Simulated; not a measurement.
**Ir_Mo in Na2MoO4 (Fd-3m), charge −2**

Aim: the structure, spin and electronic states of Ir_Mo in Na2MoO4 (Fd-3m) with charge −2. The model is a cell of 56 host atoms with 1 Mo taken out and 1 Ir put in.

Calculated with an electronic-structure code; plane-wave PAW DFT, PBEsol; relaxation and single points of a defect supercell at fixed charge in a uniform background.

### Step 1. Starting point

The cell holds 56 atoms: 16 Na, 7 Mo, 1 Ir and 32 O. Its edges and angles: a = 9.086 Å, b = 9.086 Å, c = 9.086 Å, α = 90.0°, β = 90.0°, γ = 90.0°. It derives from Na2MoO4 (space group Fd-3m). Nearest the centre at fractional (0.500, 0.500, 0.500): Ir20 at 0.00 Å, O30 at 1.77 Å, O39 at 1.77 Å, O36 at 1.77 Å, O49 at 1.77 Å, O26 at 3.74 Å, O27 at 3.74 Å, O25 at 3.74 Å. The cell carries charge −2.

Screening for the image-charge correction: ε∞ = 2.94, ε0 = 6.43, from a response run on this crystal (DFPT, PBEsol) at that run's own cell.

The cell's shortest repeat is 9.1 Å.

The total moment is held at 1 μB.

### Step 2. Relaxing the atoms, PBEsol

Random displacements of about 0.05 Å break the site symmetry at the start, so that the relaxation can reach a distorted minimum if there is one. Forces are taken at the zone centre alone. The cell holds 2 electrons more than the neutral one, with a uniform background that keeps it neutral on the whole. The electron count is odd, so at least one spin is unpaired; this run locks the moment at 1 μB.

The input, qm2_M1.relax_smeared/input.yaml:

```yaml
crystal:
  lattice:
    - [9.08573038, 0.0, 0.0]
    - [0.0, 9.08573038, 0.0]
    - [0.0, 0.0, 9.08573038]
  atoms:
    - { symbol: Na, position: [0.125, 0.125, 0.125] }
    - { symbol: Na, position: [0.125, 0.625, 0.625] }
    - { symbol: Na, position: [0.625, 0.125, 0.625] }
    - { symbol: Na, position: [0.625, 0.625, 0.125] }
    - { symbol: Na, position: [0.125, 0.375, 0.375] }
    - { symbol: Na, position: [0.125, 0.875, 0.875] }
    - { symbol: Na, position: [0.625, 0.375, 0.875] }
    - { symbol: Na, position: [0.625, 0.875, 0.375] }
    - { symbol: Na, position: [0.375, 0.375, 0.125] }
    - { symbol: Na, position: [0.375, 0.875, 0.625] }
    - { symbol: Na, position: [0.875, 0.375, 0.625] }
    - { symbol: Na, position: [0.875, 0.875, 0.125] }
    - { symbol: Na, position: [0.375, 0.125, 0.375] }
    - { symbol: Na, position: [0.375, 0.625, 0.875] }
    - { symbol: Na, position: [0.875, 0.125, 0.875] }
    - { symbol: Na, position: [0.875, 0.625, 0.375] }
    - { symbol: Mo, position: [0.0, 0.0, 0.5] }
    - { symbol: Mo, position: [0.0, 0.5, 0.0] }
    - { symbol: Mo, position: [0.5, 0.0, 0.0] }
    - { symbol: Mo, position: [0.5, 0.5, 0.5] }
    - { symbol: Mo, position: [0.25, 0.25, 0.75] }
    - { symbol: Mo, position: [0.25, 0.75, 0.25] }
    - { symbol: Mo, position: [0.75, 0.25, 0.25] }
    - { symbol: Mo, position: [0.75, 0.75, 0.75] }
    - { symbol: O, position: [0.36275759, 0.36275759, 0.86275759] }
    - { symbol: O, position: [0.36275759, 0.86275759, 0.36275759] }
    - { symbol: O, position: [0.86275759, 0.36275759, 0.36275759] }
    - { symbol: O, position: [0.86275759, 0.86275759, 0.86275759] }
    - { symbol: O, position: [0.38724241, 0.11275759, 0.11275759] }
    - { symbol: O, position: [0.38724241, 0.61275759, 0.61275759] }
    - { symbol: O, position: [0.88724241, 0.11275759, 0.61275759] }
    - { symbol: O, position: [0.88724241, 0.61275759, 0.11275759] }
    - { symbol: O, position: [0.11275759, 0.11275759, 0.38724241] }
    - { symbol: O, position: [0.11275759, 0.61275759, 0.88724241] }
    - { symbol: O, position: [0.61275759, 0.11275759, 0.88724241] }
    - { symbol: O, position: [0.61275759, 0.61275759, 0.38724241] }
    - { symbol: O, position: [0.11275759, 0.38724241, 0.11275759] }
    - { symbol: O, position: [0.11275759, 0.88724241, 0.61275759] }
    - { symbol: O, position: [0.61275759, 0.38724241, 0.61275759] }
    - { symbol: O, position: [0.61275759, 0.88724241, 0.11275759] }
    - { symbol: O, position: [0.13724241, 0.13724241, 0.86275759] }
    - { symbol: O, position: [0.13724241, 0.63724241, 0.36275759] }
    - { symbol: O, position: [0.63724241, 0.13724241, 0.36275759] }
    - { symbol: O, position: [0.63724241, 0.63724241, 0.86275759] }
    - { symbol: O, position: [0.13724241, 0.36275759, 0.63724241] }
    - { symbol: O, position: [0.13724241, 0.86275759, 0.13724241] }
    - { symbol: O, position: [0.63724241, 0.36275759, 0.13724241] }
    - { symbol: O, position: [0.63724241, 0.86275759, 0.63724241] }
    - { symbol: O, position: [0.38724241, 0.38724241, 0.38724241] }
    - { symbol: O, position: [0.38724241, 0.88724241, 0.88724241] }
    - { symbol: O, position: [0.88724241, 0.38724241, 0.88724241] }
    - { symbol: O, position: [0.88724241, 0.88724241, 0.38724241] }
    - { symbol: O, position: [0.36275759, 0.13724241, 0.63724241] }
    - { symbol: O, position: [0.36275759, 0.63724241, 0.13724241] }
    - { symbol: O, position: [0.86275759, 0.13724241, 0.13724241] }
    - { symbol: O, position: [0.86275759, 0.63724241, 0.63724241] }
  supercell: [1, 1, 1]
  defects: [{ substitution: { at: 19, symbol: Ir } }]
total_charge: -2
basis:
  ecutwfc: 420
  xc_grid: 2
hamiltonian:
  xc: pbesol
kpoints:
  mp_grid: { grid: [1, 1, 1] }
magnetization:
  spin_polarized: true
  initial_magnetization: 1
  spin_locking: { lock_magnetization: hard }
scf:
  occupations: { method: fermi_dirac, width: 0.01 }
  max_iter: 80
output:
  forces: true
  charged_corrections: { epsilon: 2.94, static_epsilon: 6.43 }
relax:
  f_tol: 0.01
  max_steps: 80
  random_displacement: { amplitude: 0.05, seed: 1592 }
checkpoint:
  write: "../qm2_M1.relax_smeared.run"
  compress: false
  write_wavefunctions: true
  write_every: 100000
```

Command:

```
$ dft run input.yaml --threads 4 --pin off --max-ram 7536MiB --backend cpu --events-out ev --progress --plain --runs-dir out
```

Numbers of over 12 decimals in the logs are rounded to 6 here.

Log:

```text
[... repeated set-up lines and file paths are left out, and long positions are rounded to six places ...]
Engine: dft, aarch64-unknown-linux-gnu
Pseudopotentials: kind: paw
Pseudopotential: Na, paw, valence charge 9, recommended cutoff 420 eV (normal), Na.paw
Pseudopotential: Mo, paw, valence charge 14, recommended cutoff 420 eV (normal), Mo.paw
Pseudopotential: Ir, paw, valence charge 17, recommended cutoff 420 eV (normal), Ir.paw
Pseudopotential: O, paw, valence charge 6, recommended cutoff 420 eV (normal), O.paw
Functional definition: PBEsol
  exchange = pbesol_x
  correlation = pbesol_c
Crystal: 56 atoms, lattice volume = 750.032 Å³
Basis set: ecut = 420 eV, 14771 PW (Γ), exchange–correlation on 128×128×128 points (8 copies of the dense FFT grid, shifted against one another)
Bands: 283, of which v1, the nominal top of the filled ones, is band 227 counted from 1 (226 counted from 0)
Symmetry: 1 space group operations
k-points: 1
Non-local potential: Na, projectors of the file, l = 0: 3, l = 1: 2, l = 2: 1
Non-local potential: Mo, projectors of the file, l = 0: 3, l = 1: 2, l = 2: 2, l = 3: 1
Non-local potential: Ir, projectors of the file, l = 0: 3, l = 1: 2, l = 2: 2, l = 3: 1
Non-local potential: O, projectors of the file, l = 0: 2, l = 1: 2, l = 2: 1
PAW form: soft (Blöchl's): semilocal exchange-correlation on the pseudo side does not see the compensation charge
PAW frozen core: Na, regenerated for the run's functional, and the local potential with it (the file was generated under x = pbe(κ = 0.804, μ = 0.219515), c = pbe(β = 0.066725))
PAW frozen core: Mo, regenerated for the run's functional, and the local potential with it (the file was generated under x = pbe(κ = 0.804, μ = 0.219515), c = pbe(β = 0.066725))
PAW frozen core: Ir, regenerated for the run's functional, and the local potential with it (the file was generated under x = pbe(κ = 0.804, μ = 0.219515), c = pbe(β = 0.066725))
PAW frozen core: O, regenerated for the run's functional, and the local potential with it (the file was generated under x = pbe(κ = 0.804, μ = 0.219515), c = pbe(β = 0.066725))
PAW one-centre angular grid: Na, 110 points (default); XC on 64 Gauss nodes
PAW one-centre angular grid: Mo, 590 points (default); XC on 64 Gauss nodes
PAW one-centre angular grid: Ir, 590 points (default); XC on 64 Gauss nodes
PAW one-centre angular grid: O, 110 points (default); XC on 64 Gauss nodes
Initial density: superposition of atomic densities (chi_scale 0.1, normalization cell, long waves kept (reshape's long-wave potential 0.19 eV rms))
Starting moments: Σ|m| = 1 μB on 56 of 56 sites
Initial wavefunctions: pseudopotential atomic-orbital guess
Functional: x = pbesol(κ = 0.804, μ = 0.123457), c = pbesol(β = 0.046)
SCF iter   1: F=—  HF=-87625.363587 eV  |F-HF|=—  |Δ(HF+E_count)|=         —  Δρ=4.44e-2 (↑4.34e-2 ↓4.44e-2)  dr2=1.05e2  dr2_m=8.25e-2  M=1.000 μB ∫|m|=1.024 μB  β_m=0.30  ethr=3.10e-3  ⟨swp⟩=6.0  Hψ=2008  notcnv=0
preconditioner: auto → Kerker (q_TF=auto, 2.508 Å⁻¹)  [metal: Δε(μ)=0.020 eV  Ē_g=11.595 eV  σ=0.010 eV  W_gap=0.47  n_scr=202 (ndim 8)  ℏωp=21.9 eV  f_vac=0.000  D(μ)=39.04/eV (n_scr^D=364)]
spin=Collinear: Kerker preconditioning applied to the charge; magnetization (m = ρ↑ − ρ↓) channel mixes plain (no charge-response kernel on spin).
SCF iter   2: F=—  HF=-87634.680098 eV  |F-HF|=—  |Δ(HF+E_count)|=    9.32e0  Δρ=3.19e-2 (↑3.12e-2 ↓3.19e-2)  dr2=6.59e1  dr2_m=7.66e-2  M=1.000 μB ∫|m|=1.024 μB  β_m=0.65  ethr=3.10e-3  ⟨swp⟩=2.0  Hψ=994  notcnv=0  defer=98
SCF iter   3: F=—  HF=-87652.848066 eV  |F-HF|=—  |Δ(HF+E_count)|=    1.82e1  Δρ=1.37e-2 (↑1.18e-2 ↓1.37e-2)  dr2=9.69e0  dr2_m=1.85e-1  M=1.000 μB ∫|m|=1.097 μB  β_m=0.74  ethr=3.10e-3  ⟨swp⟩=3.0  Hψ=1088  notcnv=0  defer=94
SCF iter   4: F=—  HF=-87651.449514 eV  |F-HF|=—  |Δ(HF+E_count)|=    1.40e0  Δρ=7.06e-3 (↑7.06e-3 ↓5.60e-3)  dr2=2.43e0  dr2_m=5.31e-2  M=1.000 μB ∫|m|=1.115 μB  β_m=0.87  ethr=2.14e-3  ⟨swp⟩=2.5  Hψ=1092  notcnv=0  defer=89
SCF iter   5: F=—  HF=-87651.728933 eV  |F-HF|=—  |Δ(HF+E_count)|=   2.79e-1  Δρ=2.97e-3 (↑2.97e-3 ↓2.72e-3)  dr2=5.64e-1  dr2_m=2.71e-3  M=1.000 μB ∫|m|=1.075 μB  β_m=0.93  ethr=5.36e-4  ⟨swp⟩=4.0  Hψ=1015  notcnv=0  defer=89
SCF iter   6: F=—  HF=-87651.623481 eV  |F-HF|=—  |Δ(HF+E_count)|=   1.05e-1  Δρ=1.83e-3 (↑1.83e-3 ↓1.40e-3)  dr2=1.23e-1  dr2_m=3.41e-3  M=1.000 μB ∫|m|=1.095 μB  β_m=0.97  ethr=1.25e-4  ⟨swp⟩=3.0  Hψ=843  notcnv=0  defer=89
SCF iter   7: F=—  HF=-87651.646539 eV  |F-HF|=—  |Δ(HF+E_count)|=         —  Δρ=1.50e-3 (↑1.50e-3 ↓1.01e-3)  dr2=4.10e-2  dr2_m=3.92e-3  M=1.000 μB ∫|m|=1.101 μB  β_m=0.97  ethr=2.71e-5  ⟨swp⟩=3.5  Hψ=1413  notcnv=0  defer=90
SCF iter   8: F=—  HF=-87651.648950 eV  |F-HF|=—  |Δ(HF+E_count)|=   2.41e-3  Δρ=1.54e-3 (↑1.54e-3 ↓6.15e-4)  dr2=4.54e-2  dr2_m=3.24e-3  M=1.000 μB ∫|m|=1.096 μB  β_m=0.75  ethr=9.06e-6  ⟨swp⟩=4.0  Hψ=1037  notcnv=0  defer=90
SCF iter   9: F=—  HF=-87651.649442 eV  |F-HF|=—  |Δ(HF+E_count)|=   4.92e-4  Δρ=3.92e-4 (↑3.92e-4 ↓1.79e-4)  dr2=3.09e-3  dr2_m=2.77e-4  M=1.000 μB ∫|m|=1.093 μB  β_m=0.75  ethr=9.06e-6  ⟨swp⟩=3.5  Hψ=999  notcnv=0  defer=90
SCF iter  10: F=—  HF=-87651.650290 eV  |F-HF|=—  |Δ(HF+E_count)|=   8.48e-4  Δρ=1.84e-4 (↑1.84e-4 ↓9.94e-5)  dr2=7.57e-4  dr2_m=4.77e-5  M=1.000 μB ∫|m|=1.091 μB  β_m=0.72  ethr=6.82e-7  ⟨swp⟩=2.5  Hψ=956  notcnv=0  defer=90
SCF iter  11: F=—  HF=-87651.650512 eV  |F-HF|=—  |Δ(HF+E_count)|=   2.22e-4  Δρ=8.62e-5 (↑8.62e-5 ↓4.40e-5)  dr2=1.52e-4  dr2_m=1.06e-5  M=1.000 μB ∫|m|=1.091 μB  β_m=0.71  ethr=1.67e-7  ⟨swp⟩=2.0  Hψ=768  notcnv=0  defer=90
SCF iter  12: F=—  HF=-87651.650568 eV  |F-HF|=—  |Δ(HF+E_count)|=   5.57e-5  Δρ=2.87e-5 (↑2.87e-5 ↓2.04e-5)  dr2=2.01e-5  dr2_m=9.21e-7  M=1.000 μB ∫|m|=1.090 μB  β_m=0.72  ethr=3.36e-8  ⟨swp⟩=2.0  Hψ=789  notcnv=0  defer=90
SCF iter  13: F=—  HF=-87651.650581 eV  |F-HF|=—  |Δ(HF+E_count)|=   1.27e-5  Δρ=9.93e-6 (↑9.93e-6 ↓7.98e-6)  dr2=2.85e-6  dr2_m=6.52e-8  M=1.000 μB ∫|m|=1.090 μB  β_m=0.75  ethr=4.44e-9  ⟨swp⟩=2.0  Hψ=786  notcnv=0  defer=90
SCF iter  14: F=—  HF=-87651.650583 eV  |F-HF|=—  |Δ(HF+E_count)|=   2.05e-6  Δρ=6.57e-6 (↑6.57e-6 ↓2.81e-6)  dr2=9.47e-7  dr2_m=6.69e-8  M=1.000 μB ∫|m|=1.090 μB  β_m=0.71  ethr=6.29e-10  ⟨swp⟩=2.0  Hψ=927  notcnv=0  defer=90
SCF iter  15: F=—  HF=-87651.650583 eV  |F-HF|=—  |Δ(HF+E_count)|=   2.03e-7  Δρ=4.31e-6 (↑4.31e-6 ↓1.71e-6)  dr2=2.91e-7  dr2_m=2.82e-8  M=1.000 μB ∫|m|=1.090 μB  β_m=0.62  ethr=2.09e-10  ⟨swp⟩=2.0  Hψ=749  notcnv=0  defer=90
[...]
relax step   3: F+E_penalty+E_count = -87653.13681387 eV  Δ(F+E_penalty+E_count) = -1.520e-1 eV  max|allowed force component| = 4.216e-1 eV/Å  Δτ_max = 0.1249 Å  (11 SCF iters, dr2 threshold 3.69e-5 eV, accepted)
relax step   4: F+E_penalty+E_count = -87653.16255798 eV  Δ(F+E_penalty+E_count) = -2.574e-2 eV  max|allowed force component| = 3.327e-1 eV/Å  Δτ_max = 0.0766 Å  (15 SCF iters, dr2 threshold 1.11e-5 eV, accepted)
relax step   5: F+E_penalty+E_count = -87653.19651355 eV  Δ(F+E_penalty+E_count) = -3.396e-2 eV  max|allowed force component| = 2.964e-1 eV/Å  Δτ_max = 0.0389 Å  (8 SCF iters, dr2 threshold 3.33e-5 eV, accepted)
relax step   6: F+E_penalty+E_count = -87653.21867413 eV  Δ(F+E_penalty+E_count) = -2.216e-2 eV  max|allowed force component| = 5.174e-1 eV/Å  Δτ_max = 0.1543 Å  (8 SCF iters, dr2 threshold 5.47e-5 eV, accepted)
relax step   7: F+E_penalty+E_count = -87653.22597155 eV  Δ(F+E_penalty+E_count) = -7.297e-3 eV  max|allowed force component| = 4.057e-1 eV/Å  Δτ_max = 0.1319 Å  (11 SCF iters, dr2 threshold 1.00e-4 eV, accepted)
relax step   8: F+E_penalty+E_count = -87653.28045562 eV  Δ(F+E_penalty+E_count) = -5.448e-2 eV  max|allowed force component| = 2.962e-1 eV/Å  Δτ_max = 0.0665 Å  (6 SCF iters, dr2 threshold 1.00e-4 eV, accepted)
relax step   9: F+E_penalty+E_count = -87653.27277403 eV  Δ(F+E_penalty+E_count) = +7.682e-3 eV  max|allowed force component| = 2.332e-1 eV/Å  Δτ_max = 0.0623 Å  (6 SCF iters, dr2 threshold 4.68e-5 eV, rejected (line search))
relax step  10: F+E_penalty+E_count = -87653.29386591 eV  Δ(F+E_penalty+E_count) = -1.341e-2 eV  max|allowed force component| = 8.503e-2 eV/Å  Δτ_max = 0.0303 Å  (10 SCF iters, accepted)
relax step  11: F+E_penalty+E_count = -87653.29882397 eV  Δ(F+E_penalty+E_count) = -4.958e-3 eV  max|allowed force component| = 7.190e-2 eV/Å  Δτ_max = 0.0264 Å  (8 SCF iters, dr2 threshold 5.96e-7 eV, accepted)
relax step  12: F+E_penalty+E_count = -87653.29889285 eV  Δ(F+E_penalty+E_count) = -6.888e-5 eV  max|allowed force component| = 7.354e-2 eV/Å  Δτ_max = 0.0012 Å  (5 SCF iters, dr2 threshold 4.26e-7 eV, accepted)
relax step  13: F+E_penalty+E_count = -87653.29964716 eV  Δ(F+E_penalty+E_count) = -7.543e-4 eV  max|allowed force component| = 3.025e-2 eV/Å  Δτ_max = 0.0127 Å  (5 SCF iters, dr2 threshold 3.87e-6 eV, accepted)
relax step  14: F+E_penalty+E_count = -87653.29999452 eV  Δ(F+E_penalty+E_count) = -3.474e-4 eV  max|allowed force component| = 8.393e-3 eV/Å  Δτ_max = 0.0061 Å  (8 SCF iters, dr2 threshold 1.55e-7 eV, accepted)
iter 1 solved again at ethr=1.00e-12 eV; its pass at ethr=3.10e-3 eV (dr2=1.42e-9 eV) is discarded
SCF iter   1: F=—  HF=-87653.299995 eV  |F-HF|=—  |Δ(HF+E_count)|=         —  Δρ=2.06e-7 (↑1.91e-7 ↓2.06e-7)  dr2=1.42e-9  dr2_m=8.15e-12  M=1.000 μB ∫|m|=1.100 μB  β_m=0.65  ethr=1.00e-12  ⟨swp⟩=2.0  Hψ=1973  notcnv=0  defer=81
SCF iter   2: F=-87653.299995 eV  HF=-87653.299995 eV  |F-HF|=6.69e-9  |Δ(HF+E_count)|=   3.46e-9  Δρ=3.64e-7 (↑3.64e-7 ↓3.57e-7)  dr2=7.55e-9  dr2_m=1.74e-11  M=1.000 μB ∫|m|=1.100 μB  ethr=1.00e-12  ⟨swp⟩=1.0  Hψ=1339  notcnv=0
SCF 15 converged in 2 iterations: F = -87653.299995 eV  dr2 = 7.55e-9
relax step  15: F+E_penalty+E_count = -87653.29999453 eV  Δ(F+E_penalty+E_count) = -7.392e-9 eV  max|allowed force component| = 8.394e-3 eV/Å  Δτ_max = 0.0000 Å  (2 SCF iters, accepted)
NSCF: frozen V_eff on 1 k-points
the band table was solved once a step of the walk had ended and its energy, with any forces and stress, was formed, with the checks that follow a solve (2054 applications of the Hamiltonian). They found nothing against the state; [...]
SCF converged after 2 iterations
Magnetization: 1.0000 μB (227.0000 up, 226.0000 down)
Absolute magnetization: 1.1055 μB (∫|ρ↑−ρ↓|, with the PAW one-centre terms)
Spin contamination: 0.0051 ħ² per cell (⟨S²⟩ above its minimum at these occupations)
Per-site moments (μB) at R_I (Å): [(0.000350714, 0.973464), (1.0495203697453726e-5, 0.937740), (0.0030909, 0.918935), [... 53 left out ...]
Free energy (F): -87653.299995 eV
Harris-Foulkes:  -87653.299995 eV  (|F-HF|=6.69e-9)
Internal energy: -87653.299995 eV  (E = F + TS)
E sigma→0 (E₀):  -87653.299995 eV
Fermi energy:    8.283458 (↑ 8.285874, ↓ 8.235436) eV
--- Per-component energies (eV) ---
  E_band       = -5640.284065
  E_kinetic    = 11224.638559
  E_local      = -42423.881840  (includes V_loc(G=0)·N_el)
  E_nonlocal   = 4485.473715
  E_hartree    = 14878.882111
  E_xc         = -4488.546558
  E_vxc        = -5682.432554  (∫ρ·V_xc dr)
  E_paw        = -40015.721251  (= ΣΔE_a)
  E_vpaw       = -3001.925466  (= ΣTr[D̂ρ^β])
  E_aug_tail   = 0.079470  (compensation charges beyond the density's cutoff)
  E_ewald      = -31317.958894
  E_core_change = 3.734693  (= ΣΔE_core)
  E_smearing   = -0.000000  (= −TS)
  E_closure    = -0.000000  (closes the sum)
  E_deformation_potential = -27.965413  (in the stress; not in F)
  Σ components = -87653.299995   (vs F -87653.299995, Δ=0.00e0)
--- Forces (eV/Å), atoms counted from 1 ---
  atom   1  Na    -0.00030490     0.00143973    -0.00078522
  atom   2  Na    -0.00027015    -0.00133388     0.00057315
  [... 17 atoms left out ...]
  atom  20  Ir     0.00055662    -0.00133696     0.00233464
  [... 4 atoms left out ...]
  atom  25  O     -0.00119902    -0.00180098    -0.00184167
  atom  26  O     -0.00553570    -0.00369996    -0.00538908
  atom  27  O     -0.00079099    -0.00112424     0.00041952
  [... 2 atoms left out ...]
  atom  30  O     -0.00025699     0.00228395     0.00433451
  [... 5 atoms left out ...]
  atom  36  O      0.00413013     0.00092570    -0.00233282
  [... 2 atoms left out ...]
  atom  39  O     -0.00498670     0.00489235    -0.00470612
  [... 8 atoms left out ...]
  atom  48  O     -0.00005224    -0.00208605    -0.00058476
  atom  49  O     -0.00220546    -0.00428722    -0.00193622
  [... 6 atoms left out ...]
  atom  56  O     -0.00053736     0.00015948     0.00126556
  max |Σ_I F_I| component: 1.56e-5 eV/Å
--- Charged-cell corrections in eV (Makov–Payne, q = -2.000 e, ε = 6.430) ---
  F (periodic)     = -87653.299995  (uncorrected; the corrections below are reported, never added to it)
  E_corr1          = +1.398672  (monopole, q²α_M/2εL)
  F Makov-Payne    = -87651.901323  (F + E_corr1; no measured alignment; for a localised charge, not one spread in a band: unchecked)
  no potential alignment in this run, which stands beside a crystal: run the host's input off dft write-host-input, and read the two finished runs by dft place-levels (neither reads a slab, a wire or a sheet, whose cell leaves a vacuum)
--- Band table (eV) ---
  k-point 0 ↑: bands = ["-85.4409", "-56.1618", "-56.1617", "-56.1615", [... 275 left out ...] "14.2546", "14.2547", "14.2800", "14.3791"]
  k-point 0 ↓: bands = ["-85.2809", "-56.1634", "-56.1633", "-56.1630", [... 275 left out ...] "14.2635", "14.2636", "14.3203", "14.3950"]
--- Relaxed structure (15 steps of the walk, 14 accepted, 0 SCFs on fresh bases) ---
  F+E_penalty+E_count = -87653.29999453 eV   max|allowed force component| = 8.394e-3 eV/Å
  atoms:
    - { symbol: Na, position: [0.126552, 0.122164, 0.126887] }
    - { symbol: Na, position: [0.130357, 0.622145, 0.625411] }
    [... 17 atoms left out ...]
    - { symbol: Ir, position: [0.475609, 0.524024, 0.475921] }
    [... 4 atoms left out ...]
    - { symbol: O, position: [0.355023, 0.357554, 0.869778] }
    - { symbol: O, position: [0.364733, 0.867173, 0.365073] }
    - { symbol: O, position: [0.869513, 0.357540, 0.355295] }
    [... 2 atoms left out ...]
    - { symbol: O, position: [0.380522, 0.619026, 0.628735] }
    [... 5 atoms left out ...]
    - { symbol: O, position: [0.628468, 0.619056, 0.380942] }
    [... 2 atoms left out ...]
    - { symbol: O, position: [0.610258, 0.389343, 0.610531] }
    [... 8 atoms left out ...]
    - { symbol: O, position: [0.640468, 0.869543, 0.640855] }
    - { symbol: O, position: [0.380641, 0.371143, 0.380915] }
    [... 6 atoms left out ...]
    - { symbol: O, position: [0.869439, 0.644626, 0.642387] }
```

Elapsed: 2.4 min, on 4 threads of Arm Neoverse V2, shared host; peak memory 1.6 GiB; 9.3 min of CPU time.

Relaxation path:

| step | energy less that of the first step (eV) | largest force component (eV/Å) |
| --- | --- | --- |
| 1 | 0.0000 | 3.3611 |
| 2 | -1.3343 | 0.7686 |
| 3 | -1.4862 | 0.4216 |
| 4 | -1.5120 | 0.3327 |
| 5 | -1.5459 | 0.2964 |
| 6 | -1.5681 | 0.5174 |
| 7 | -1.5754 | 0.4057 |
| 8 | -1.6299 | 0.2962 |
| 9 | -1.6222 | 0.2332 |
| 10 | -1.6433 | 0.0850 |
| 11 | -1.6482 | 0.0719 |
| 12 | -1.6483 | 0.0735 |
| 13 | -1.6491 | 0.0303 |
| 14 | -1.6494 | 0.0084 |
| 15 | -1.6494 | 0.0084 |

Relaxation step 9 was tried and not accepted.

The atoms that moved most (Å, from the sites as typed, ahead of the random displacement, the mean shift of all atoms taken out):

| atom | dx | dy | dz | length |
| --- | --- | --- | --- | --- |
| Ir20 | -0.218 | 0.218 | -0.218 | 0.377 |
| Na11 | -0.175 | 0.079 | -0.079 | 0.207 |
| Na7 | -0.078 | 0.079 | -0.175 | 0.207 |
| Na3 | -0.079 | 0.174 | -0.079 | 0.207 |
| O49 | -0.056 | -0.147 | -0.056 | 0.167 |
| O36 | 0.147 | 0.057 | -0.056 | 0.167 |
| O30 | -0.057 | 0.056 | 0.146 | 0.167 |
| Mo22 | 0.085 | -0.085 | 0.085 | 0.146 |

The largest force component ends at 0.0084 eV/Å, within the tolerance of 0.01 eV/Å. The energy fell by 1.65 eV, counted from the randomly displaced start.

Neighbours of Ir20 at the end:

| atom | distance (Å) |
| --- | --- |
| O49 | 1.849 |
| O36 | 1.849 |
| O30 | 1.849 |
| O39 | 2.119 |
| Mo22 | 3.411 |
| O42 | 3.428 |
| O26 | 3.428 |
| O54 | 3.428 |

[end of part 1 of 2]

[Logs are printed without paths, hosts, clocks, repeated set-up lines and the standing remarks that a program may print on its own settings, such as how far it seeks lower states.]

[Hosts, paths, dates, database ids (printed as entryN), source tags and the programs' standing remarks are cut or masked in the printed files.]

[A defect's name tells the site on which it was built; relaxed atoms can leave that site.]

[For some hosts the program warned that the k-mesh of the response run may be too coarse for force constants and the static dielectric constant; such warnings are not shown here.]
